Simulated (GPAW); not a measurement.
# MgTe (Fm-3m): changed settings of a GW run in GPAW

A base run on MgTe (Fm-3m), then changed inputs.

Program: GPAW 26.7.0. Level of theory: LDA and many-body steps on it, plane waves. Results are calculated unless marked as measured.

### Step 1. The starting structure

The structure is cubic, space group Fm-3m (No. 225). Conventional cell: a = 5.945 Å, b = 5.945 Å, c = 5.945 Å, α = 90.00°, β = 90.00°, γ = 90.00°. Nearest to Mg lie 6 Te at 2.97 Å. Te has 6 Mg at 2.97 Å nearest. Farther neighbours and most contacts between anions are not listed.

Coordinates:

```
Mg Te
1.0
     0.00000    2.97240    2.97240
     2.97240    0.00000    2.97240
     2.97240    2.97240    0.00000
Mg Te
1 1
Direct
  0.00000 0.00000 0.00000
  0.50000 0.50000 0.50000
```

The cell and positions are those that the Materials Project relaxed with its own functionals (PBE, PBE+U or r2SCAN), kept fixed. This is not the form that MgTe usually takes at ambient conditions. Spin-orbit coupling is left out unless a step names it.

### Step 2. Base

This step: GPAW 26.7.0; G0W0 on LDA, plane waves, PAW.

G0W0 replaces the xc potential by the self-energy, built once from these orbitals. Only a window of levels is corrected, while the sums run over the empty bands that the input names.

Input file run.py:

```python
import json
import numpy as np
from gpaw.mpi import world
from gpaw.response.g0w0 import G0W0

gw = G0W0('full.gpw',
    filename='gw',
    kpts=[0, 5],
    bands=(6, 10),
    ecut=75,
    nbands=77,
    integrate_gamma='WS',
    ppa=True)
gw.calculate()
res = {mode: {k: v for k, v in r.items() if k != 'sigma_eskwn'}
       for mode, r in gw.all_results.items()}

if world.rank == 0:
    with open('result.json', 'w') as f:
        json.dump(res, f, default=lambda x: x.tolist())
```

The run is started by

```
$ mpirun -n 4 gpaw python run.py
```

Numbers of over 12 decimals in the logs are rounded to 6 here.

The program printed:

```text
Using integrator: PointIntegrator
FrequencyGridDescriptor(from 0.000+0.000j to 0.000+27.211j eV, 2 points)
Nonperiodic BCs:  [False False False]
Using integrator: PointIntegrator
FrequencyGridDescriptor(from 0.000+0.000j to 0.000+27.211j eV, 2 points)
Nonperiodic BCs:  [False False False]
  ___  _ _ _
 |   || | | |
 | | || | | |
 |__ ||_____|
 |___|

BZ k-points: Symmetries present (total): 48

  [... matrices ...]
64 k-points: 4 x 4 x 4 Monkhorst-Pack grid + [1/8,1/8,1/8]
8 k-points in the irreducible part of the Brillouin zone
       k-points in crystal coordinates                weights
   0:     0.00000000    0.00000000    0.00000000          1/64
   1:     0.25000000    0.25000000    0.00000000          6/64
   2:     0.25000000    0.25000000    0.25000000          8/64
   3:     0.50000000    0.25000000   -0.25000000          6/64
   4:     0.50000000    0.25000000    0.25000000         12/64
   5:     0.50000000    0.50000000    0.00000000          3/64
   6:     0.50000000    0.50000000    0.25000000         24/64
   7:     0.50000000    0.50000000    0.50000000          4/64

Distributing spins, k-points and bands (1 x 2 x 4) over 4 processes
Number of blocks: 1

Quasi particle states:
k-points (IBZ indices): [0, 5]
Band range: (6, 10)
  [... matrices ...]
Computational parameters:
Plane wave cut-off: 75 eV
Number of bands: 77
Coulomb cutoff: None
Broadening: 0.1 eV

fxc modes: GW
Kernel: RPA
Using Godby-Needs plasmon-pole approximation:
  Fitting energy: i*E0, E0 = 1.000 Hartree
Summing all q:

Calculating screened Coulomb potential
No Coulomb truncation
FrequencyGridDescriptor(from 0.000+0.000j to 0.000+27.211j eV, 2 points)
Removing empty qpoint cache files...

Calculating chi0 body with:
    Ground state adapter containing:
    Number of spins: 1
    Number of kpoints: 64
    Number of irreducible kpoints: 8
    Number of completely occupied states: 8
    Number of partially occupied states: 8
    Occupied states memory: 1.130493 M / cpu

    Linear response parametrization:
    q_c: [0.0, 0.0, 0.0]
    Number of frequency points: 2
    Planewave cutoff: 75.0
    Number of bands: 77
    Number of planewaves: 65
    Broadening (eta): 1e-06
    comm.size: 4
    kncomm.size: 4
    blockcomm.size: 1

    Memory estimate of potentially large arrays:
        chi0_wGG: 0.128937 M / cpu
Integrating chi0 body.

Symmetries of q_c:
    Direct symmetries (Uq -> q): 48
    Indirect symmetries (TUq -> q): 0
In total 48 allowed symmetries.

  [... matrices ...]
8 groups of equivalent kpoints. 87.5% reduction.

Integral kind: response function
Integrating chi0 head and wings.

Symmetries of q_c:
    Direct symmetries (Uq -> q): 48
    Indirect symmetries (TUq -> q): 0
In total 48 allowed symmetries.

  [... matrices ...]
8 groups of equivalent kpoints. 87.5% reduction.

Integral kind: response function wings

Calculating chi0 body with:
    Ground state adapter containing:
    Number of spins: 1
    Number of kpoints: 64
    Number of irreducible kpoints: 8
    Number of completely occupied states: 8
    Number of partially occupied states: 8
    Occupied states memory: 1.130493 M / cpu

    Linear response parametrization:
[... the further q-points ...]

Results:
f:      Occupation numbers
eps:     KS-eigenvalues [eV]
vxc:     KS vxc [eV]
exx:     Exact exchange [eV]
sigma:   Self-energies [eV]
dsigma:  Self-energy derivatives
Z:       Renormalization factors
qp:      QP-energies [eV]

k-point 0 (0): (0.000, 0.000, 0.000)                GW
band       f     eps     vxc     exx   sigma  dsigma       Z      qp
                                                                   GW
   6   1.000   4.553 -14.306 -15.961   1.418  -0.272   0.786   4.366
   7   1.000   4.553 -14.306 -15.961   1.418  -0.272   0.786   4.366
   8   0.000   6.574 -13.272  -8.621  -3.562  -0.248   0.801   7.447
   9   0.000  10.614  -9.320  -4.623  -4.252  -0.265   0.790  10.965

k-point 1 (5): (0.500, 0.500, 0.000)                GW
band       f     eps     vxc     exx   sigma  dsigma       Z      qp
                                                                   GW
   6   1.000   2.744 -12.778 -15.104   1.834  -0.291   0.774   2.364
   7   1.000   2.744 -12.778 -15.104   1.834  -0.291   0.774   2.364
   8   0.000   4.912 -10.720  -6.993  -3.149  -0.256   0.796   5.372
   9   0.000   7.660  -8.495  -4.418  -3.784  -0.245   0.803   7.896
```

The job ended after 17 s (4 MPI ranks of Arm Neoverse V1, shared host; peak memory 1.1 GiB; 66 s of CPU time).

This step gave:

| Item | Value |
| --- | --- |
| G0W0 gap on the points computed | 1.006 eV |
| least direct G0W0 gap on the computed points | 3.009 eV |
| Z at the valence top | 0.7864 |
| Z at the conduction bottom | 0.7960 |
| starting gap on the mesh | 0.3595 eV |
| k of the valence top | 0, 0, 0 |
| k of the conduction bottom | 0.5, 0.5, 0 |

The gap on the mesh goes from 0.36 eV to 1.01 eV, a correction of +0.65 eV.

### Step 3. Fit frequency of the plasmon pole

Changes to run.py since step 2:

```diff
@@ -9,6 +9,7 @@
     bands=(6, 10),
-    ecut=75,
-    nbands=77,
+    ecut=100,
+    nbands=119,
     integrate_gamma='WS',
-    ppa=True)
+    ppa=True,
+    E0=50.0)
 gw.calculate()
```

The run is started by

```
$ mpirun -n 4 gpaw python run.py
```

The program printed:

```text
Using integrator: PointIntegrator
FrequencyGridDescriptor(from 0.000+0.000j to 0.000+50.000j eV, 2 points)
Nonperiodic BCs:  [False False False]
Using integrator: PointIntegrator
FrequencyGridDescriptor(from 0.000+0.000j to 0.000+50.000j eV, 2 points)
Nonperiodic BCs:  [False False False]
  ___  _ _ _
 |   || | | |
 | | || | | |
 |__ ||_____|
 |___|

BZ k-points: Symmetries present (total): 48

  [... matrices ...]
64 k-points: 4 x 4 x 4 Monkhorst-Pack grid + [1/8,1/8,1/8]
8 k-points in the irreducible part of the Brillouin zone
       k-points in crystal coordinates                weights
   0:     0.00000000    0.00000000    0.00000000          1/64
   1:     0.25000000    0.25000000    0.00000000          6/64
   2:     0.25000000    0.25000000    0.25000000          8/64
[...]
6:     0.50000000    0.50000000    0.25000000         24/64
   7:     0.50000000    0.50000000    0.50000000          4/64

Distributing spins, k-points and bands (1 x 2 x 4) over 4 processes
Number of blocks: 1

Quasi particle states:
k-points (IBZ indices): [0, 5]
Band range: (6, 10)
  [... matrices ...]
Computational parameters:
Plane wave cut-off: 100 eV
Number of bands: 119
Coulomb cutoff: None
Broadening: 0.1 eV

fxc modes: GW
Kernel: RPA
Using Godby-Needs plasmon-pole approximation:
  Fitting energy: i*E0, E0 = 1.837 Hartree
Summing all q:

Calculating screened Coulomb potential
No Coulomb truncation
FrequencyGridDescriptor(from 0.000+0.000j to 0.000+50.000j eV, 2 points)
Removing empty qpoint cache files...

Calculating chi0 body with:
    Ground state adapter containing:
    Number of spins: 1
    Number of kpoints: 64
    Number of irreducible kpoints: 8
    Number of completely occupied states: 8
    Number of partially occupied states: 8
[...]
Number of frequency points: 2
    Planewave cutoff: 100.0
    Number of bands: 119
    Number of planewaves: 113
    Broadening (eta): 1e-06
    comm.size: 4
    kncomm.size: 4
    blockcomm.size: 1

    Memory estimate of potentially large arrays:
        chi0_wGG: 0.389679 M / cpu
Integrating chi0 body.

Symmetries of q_c:
    Direct symmetries (Uq -> q): 48
    Indirect symmetries (TUq -> q): 0
In total 48 allowed symmetries.

  [... matrices ...]
8 groups of equivalent kpoints. 87.5% reduction.

Integral kind: response function
Integrating chi0 head and wings.

Symmetries of q_c:
    Direct symmetries (Uq -> q): 48
    Indirect symmetries (TUq -> q): 0
In total 48 allowed symmetries.

  [... matrices ...]
8 groups of equivalent kpoints. 87.5% reduction.

Integral kind: response function wings

Calculating chi0 body with:
    Ground state adapter containing:
    Number of spins: 1
    Number of kpoints: 64
    Number of irreducible kpoints: 8
    Number of completely occupied states: 8
    Number of partially occupied states: 8
    Occupied states memory: 1.130493 M / cpu

    Linear response parametrization:
[... the further q-points ...]

Results:
f:      Occupation numbers
eps:     KS-eigenvalues [eV]
vxc:     KS vxc [eV]
exx:     Exact exchange [eV]
sigma:   Self-energies [eV]
dsigma:  Self-energy derivatives
Z:       Renormalization factors
qp:      QP-energies [eV]

k-point 0 (0): (0.000, 0.000, 0.000)                GW
band       f     eps     vxc     exx   sigma  dsigma       Z      qp
                                                                   GW
   6   1.000   4.553 -14.306 -15.961   1.183  -0.260   0.794   4.179
   7   1.000   4.553 -14.306 -15.961   1.183  -0.260   0.794   4.179
   8   0.000   6.574 -13.272  -8.621  -3.740  -0.237   0.808   7.311
[...]
k-point 1 (5): (0.500, 0.500, 0.000)                GW
band       f     eps     vxc     exx   sigma  dsigma       Z      qp
                                                                   GW
[...]
8   0.000   4.912 -10.720  -6.993  -3.324  -0.244   0.804   5.236
   9   0.000   7.660  -8.495  -4.418  -3.925  -0.235   0.810   7.783
```

It took 27 s on 4 MPI ranks; peak memory 1.1 GiB; 1.8 min of CPU time.

This step gave:

| Property | Result |
| --- | --- |
| G0W0 gap on the points computed | 1.058 eV |
| least direct G0W0 gap on the computed points | 3.051 eV |
| Z at the valence top | 0.7937 |
| Z at the conduction bottom | 0.8041 |
| starting gap on the mesh | 0.3595 eV |
| k of the valence top | 0, 0, 0 |
| k of the conduction bottom | 0.5, 0.5, 0 |

Against G0W0 in GPAW (4×4×4 mesh, 77 bands, screening to 75 eV, Godby-Needs plasmon pole), the gap moves by +0.052 eV.

### Step 4. Bands and relbands given together

Changes to run.py since step 3:

```diff
@@ -10,6 +10,6 @@
     ecut=100,
-    nbands=119,
     integrate_gamma='WS',
     ppa=True,
-    E0=50.0)
+    ecut_extrapolation=False,
+    relbands=(-1, 1))
 gw.calculate()
```

The run is started by

```
$ mpirun -n 4 gpaw python run.py
```

The program printed:

```text
Using integrator: PointIntegrator
FrequencyGridDescriptor(from 0.000+0.000j to 0.000+27.211j eV, 2 points)
Nonperiodic BCs:  [False False False]
Using integrator: PointIntegrator
FrequencyGridDescriptor(from 0.000+0.000j to 0.000+27.211j eV, 2 points)
Nonperiodic BCs:  [False False False]

--- the script ended with ---
ValueError: Use bands or relbands!
```

It took 13 s on 4 MPI ranks; peak memory 0.54 GiB.

The run stopped with an error after 13 s.

The program's words: ValueError: Use bands or relbands!

The fault put into this input: bands and relbands given together.

### Step 5. Side by side

Times are wall times on 4 MPI ranks of Arm Neoverse V1, shared host, good to a factor of about two.

| run | mesh | bands | screening cutoff (eV) | DFT gap (eV) | gap on the mesh (eV) | direct (eV) | time |
| --- | --- | --- | --- | --- | --- | --- | --- |
| base | 4×4×4 | 77 | 75 | 0.360 | 1.006 | 3.009 | 17 s |
| fit frequency of the plasmon pole | 4×4×4 | 119 | 100 | 0.360 | 1.058 | 3.051 | 27 s |

### Step 6. Outcome

```
base                              : 1.006 eV
fit frequency of the plasmon pole : 1.058 eV
known limits                      : not at the basis limit; no spin-orbit coupling; coarse k mesh
```

In words: Fit frequency of the plasmon pole: +0.052 eV against base (keys changed: ecut_chi, nbands and E0; the shift is their joint effect). Bands and cutoff are finite, so the gap is not at the basis limit. The miss can reach some tenths of an eV and take either sign; the mesh is an error of its own. These stock PAW sets were not made for GW; the filled d or f shell of Te lies in the frozen core, which bears on start and correction. In the G0W0 runs levels were corrected at 2 k points alone, so a gap called «on the mesh» is the least over those, and an edge elsewhere would be missed. The 4×4×4 mesh is coarse for this cell, which bears on the long-range parts of exchange and screening. The many-body steps are scalar-relativistic: spin-orbit coupling is not in them.

[Paths, hosts, dates, memory and timing lines, banners, echoed tables and standing remarks are left out of the program output.]

[Logs are printed without paths, hosts, clocks, repeated set-up lines and the standing remarks that a program may print on its own settings, such as how far it seeks lower states.]

[Runs of the session that timed out or met a known fault of the program may be left out.]

[Hosts, paths, dates, database ids (printed as entryN), source tags and the programs' standing remarks are cut or masked in the printed files.]
